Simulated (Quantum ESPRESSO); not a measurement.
# Calcium: vibrational entropy S against temperature, fitted and tested on a withheld row

System: Calcium, 1 Ca in the cell, space group Fm-3m. Cell as run: a = 3.774, b = 3.774, c = 3.774 Å, angles 60.0, 60.0, 60.0°, 1 atoms. From the study “Calcium (Fm-3m): from the cell to the phonon bands”.

Method: DFT LDA, scalar-relativistic, plane waves, PseudoDojo norm-conserving pseudopotentials (Quantum ESPRESSO 7.5). Settings shared by all rows: cutoff 72 Ry, 12×12×12 k-mesh, Marzari-Vanderbilt occupations, smearing width 0.02 Ry, 4×4×4 q-mesh, acoustic sum rule “simple”, DOS mesh 15×15×15. These are harmonic frequencies at zero temperature: anharmonic shifts and linewidths and thermal expansion are left out.

Harmonic thermodynamic functions per atom, summed over the density of states scaled to three modes an atom; melting is ignored.

Results; the value marked ? is withheld:

```csv
temperature (K),vibrational entropy S (J/mol-atom/K)
0,0.00
50,5.18
100,15.92
200,31.04
300,40.72
400,47.74
500,?
600,57.74
700,61.56
800,64.88
900,67.80
1000,70.42
```

What vibrational entropy S should the row at temperature = 500 K hold? Fit a suitable law to the other rows.

**Law.** At high temperature the harmonic entropy is S = 3R [ln(T/θ₀) + 1] + b/T², with kθ₀ the geometric mean of ħω, so S − 3R ln T is a straight line in 1/T² (3R = 24.943 J/(mol K), T in K). Only rows from 300 K up are used. In symbols, S − 3R ln T = c0 + c1 (10⁴/T²), with vibrational entropy S in J/mol-atom/K.

**Fit.** Least squares on 7 rows: the means are 0.0371096 for 10⁴/T² and -101.792 for S − 3R ln T; the sums about the means are Sxx = 0.00829651 and Sxy = 0.027017. So c1 = Sxy/Sxx = 3.2564 and c0 = -101.792 − c1 × 0.0371096 = -101.912.

```csv
temperature (K),10⁴/T²,S − 3R ln T,computed,fit,computed − fit
300,0.11111,-101.5517,40.72,40.722,-0.002
400,0.0625,-101.7075,47.74,47.739,0.001
600,0.027778,-101.8212,57.74,57.740,0.000
700,0.020408,-101.8462,61.56,61.561,-0.001
800,0.015625,-101.8569,64.88,64.876,0.004
900,0.012346,-101.8749,67.80,67.803,-0.003
1000,0.01,-101.8829,70.42,70.423,-0.003
```

The intercept is 3R (1 − ln θ₀), so θ₀ = exp(1 − c0/3R) = 162 K, or 112 cm⁻¹.

**Prediction.** At temperature = 500 K, 10⁴/T² = 0.04, the fit gives S − 3R ln T = -101.7817, so the law predicts 53.232 J/mol-atom/K. The computed value is 53.23 J/mol-atom/K, within one unit of its last digit of the prediction. The row lies between fitted rows, so this is an interpolation.

Wall times in the study that this comes from, which may hold more runs than are used here (LDA, Ca, 1 atom, k-mesh 12×12×12, cutoff 72 Ry), on shared hosts:

| program | run | q-mesh | hardware | wall time |
| --- | --- | --- | --- | --- |
| Quantum ESPRESSO's pw.x | SCF | – | 4 MPI ranks of Intel Xeon at 2.70GHz | 14 s |
| Quantum ESPRESSO's ph.x | phonons by linear response | 4×4×4 | 4 MPI ranks of Intel Xeon at 2.70GHz | 52 min |
| Quantum ESPRESSO's matdyn.x | phonon density of states | 4×4×4 | 1 thread of Intel Xeon at 2.70GHz | 3.3 s |

Each time is that of one step. Some steps read the files of earlier runs, which need not all be listed here.

[Host names and launcher messages were left out of these logs when they were recorded.]

[Logs are printed without paths, hosts, clocks, repeated set-up lines and the standing remarks that a program may print on its own settings, such as how far it seeks lower states.]

[Hosts, paths, dates, database ids (printed as entryN), source tags and the programs' standing remarks are cut or masked in the printed files.]
